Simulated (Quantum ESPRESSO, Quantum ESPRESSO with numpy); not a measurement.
## AlAs: gap against imposed strain, fitted and tested on a withheld row

System: AlAs, 1 Al and 1 As in the cell. From the study “AlAs under biaxial strain, [001] free”.

Method: DFT PBE, scalar-relativistic, plane waves, PseudoDojo norm-conserving pseudopotentials, table sr-pbe-0.4.1-standard (Quantum ESPRESSO 7.5). Settings shared by all rows: cutoff 84 Ry, 6×6×6 k-mesh. Under compression the gap changes by -82 meV for each per cent of compression (line through 5 points, worst residual 1 meV). Under tension the gap changes by -99 meV for each per cent of tension (line through 5 points, worst residual 2 meV). The strain splits the valence top: the next level lies 98 meV below it at -1 % and 90 meV below it at +1 %. Without spin–orbit coupling, spacings that are not well above its splitting, and the hole masses, are not those of the real crystal. Semilocal functionals usually give gaps that are too small, and light masses that are too light along with them. Spin–orbit coupling is left out, which can shift and split bands of the heavier elements.

In-plane strain imposed, axis [001] free.

Results; the value marked ? is withheld:

| imposed strain | gap (eV) |
| --- | --- |
| -0.02 | ? |
| -0.015 | 1.3728 |
| -0.01 | 1.4142 |
| -0.005 | 1.4548 |
| 0 | 1.4947 |
| 0.005 | 1.4445 |
| 0.01 | 1.3940 |
| 0.015 | 1.3443 |
| 0.02 | 1.2979 |

Q: What gap should the row at imposed strain = -0.02 hold? Fit a suitable law to the other rows.

**Law.** Strain of this kind splits degenerate edges, and another branch bounds the gap on each side of zero, so two straight lines meet in a kink at x = 0, where x is the imposed strain. In symbols, E_g = c0 + c1 min(x, 0) + c2 max(x, 0), with gap in eV.

**Fit.** Least squares on 8 rows gives c0 = 1.49427, c1 = 8.05727 and c2 = -9.90455.

| imposed strain | computed | fit | computed − fit |
| --- | --- | --- | --- |
| -0.015 | 1.3728 | 1.37341 | -0.00061 |
| -0.01 | 1.4142 | 1.41370 | 0.00050 |
| -0.005 | 1.4548 | 1.45398 | 0.00082 |
| 0 | 1.4947 | 1.49427 | 0.00043 |
| 0.005 | 1.4445 | 1.44475 | -0.00025 |
| 0.01 | 1.3940 | 1.39522 | -0.00122 |
| 0.015 | 1.3443 | 1.34570 | -0.00140 |
| 0.02 | 1.2979 | 1.29618 | 0.00172 |

The gap moves by -80.6 meV for each per cent of compression and by -99 meV for each per cent of tension.

**Prediction.** At imposed strain = -0.02 the law predicts 1.33312 eV. The computed value is 1.3306 eV, 0.00252 below the prediction (0.2 % of it). The row lies beyond the fitted rows, so this is an extrapolation. The miss is 2.5 times the rms residual of the fit, 0.00100.

Measured cost of this study's runs, whether or not they are used above (Quantum ESPRESSO's pw.x, PBE, AlAs, 2 atoms, cutoff 84 Ry), all on 4 MPI ranks of Arm Neoverse V2, shared host:

| run | k-mesh | dense mesh | runs | wall time |
| --- | --- | --- | --- | --- |
| SCF | 6×6×6 | – | 20 | 3.6 to 8.2 s each |
| cell relaxation | 6×6×6 | – | 1 | 18 s |
| states at fixed density | 12×12×12 | 12×12×12 | 9 | 28 to 30 s each |
| bands at fixed density | – | – | 36 | 3.7 to 53 s each |

Each time is that of one step. Some steps read the files of earlier runs, which need not all be listed here.

[Hosts, paths, dates, database ids (printed as entryN), source tags and the programs' standing remarks are cut or masked in the printed files.]
